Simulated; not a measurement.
# GaSb (F-43m): energy less the reference against strain, fitted and tested on a withheld row

The database entry behind the starting cell differs from later determinations by our own check (about 0.4 % long), so it need not match the best structure at ambient conditions.

System: GaSb (F-43m), 1 Ga and 1 Sb in the cell. From the study “GaSb (F-43m): modes against uniaxial strain along [110]”.

Method: DFT PBEsol, scalar-relativistic, plane waves, PAW; PAW set soft_1. Settings shared by all rows: cutoff 420 eV, 12×12×12 k-mesh, Gaussian occupations. Spin-orbit coupling is left out, which can matter for the heavy elements here. The PAW files were made for PBE; the program adapts parts of them to the functional of the run, but their partial waves stay those of PBE, an approximation that was not tested in this session. Only the zone centre was solved, so an instability at another wavevector cannot show here. The k mesh is shifted off Γ, so the gap on the mesh misses a band edge that lies there. The shift also lowers the symmetry that the program can use, which splits degenerate modes slightly; labels are left out.

Stress is positive in compression; energies are extrapolated to zero smearing, and E0 is that at rest; the edges not held and the atoms are relaxed in each cell; all runs use 12×12×12 k points and Gaussian smearing of 0.015 eV.

The table, with one value held back:

| strain (%) | energy less the reference (meV/atom) |
| --- | --- |
| -4 | 12.67 |
| -3 | 6.97 |
| -2 | 3.03 |
| -1 | ? |
| 0 | 0.00 |
| 1 | 0.73 |
| 2 | 2.82 |
| 3 | 6.20 |
| 4 | 10.78 |

Q: Choose a law, fit it, and give the withheld energy less the reference (strain = -1 %).

**Law.** Counted from rest, the energy starts with the square of the strain, and a cubic term holds the first anharmonic part. In symbols, E = c2 x² + c3 x³, x in %, with energy less the reference in meV/atom.

**Fit.** Least squares on 7 rows gives c2 = 0.7325 and c3 = -0.014667.

| strain (%) | computed | fit | computed − fit |
| --- | --- | --- | --- |
| -4 | 12.67 | 12.659 | 0.011 |
| -3 | 6.97 | 6.989 | -0.019 |
| -2 | 3.03 | 3.047 | -0.017 |
| 1 | 0.73 | 0.718 | 0.012 |
| 2 | 2.82 | 2.813 | 0.007 |
| 3 | 6.20 | 6.196 | 0.004 |
| 4 | 10.78 | 10.781 | -0.001 |

The cubic term is negative, so stretching costs less than compression of the same size.

**Prediction.** At strain = -1 % the law predicts 0.747 meV/atom. The computed value is 0.74 meV/atom, within one unit of its last digit of the prediction. The row lies between fitted rows, so this is an interpolation. The miss is of the size of the rounding of the printed values.

Wall times in the study that this comes from, which may hold more runs than are used here (PBEsol, GaSb, 2 atoms, k-mesh 12×12×12, cutoff 420 eV), all on 4 threads of Intel Xeon at 2.60GHz (Ice Lake), shared host:

| run | runs | wall time |
| --- | --- | --- |
| cell relaxation | 10 | 8 to 48 s each |
| DFPT phonons | 9 | 30 to 85 s each |

[Hosts, paths, dates, database ids (printed as entryN), source tags and the programs' standing remarks are cut or masked in the printed files.]
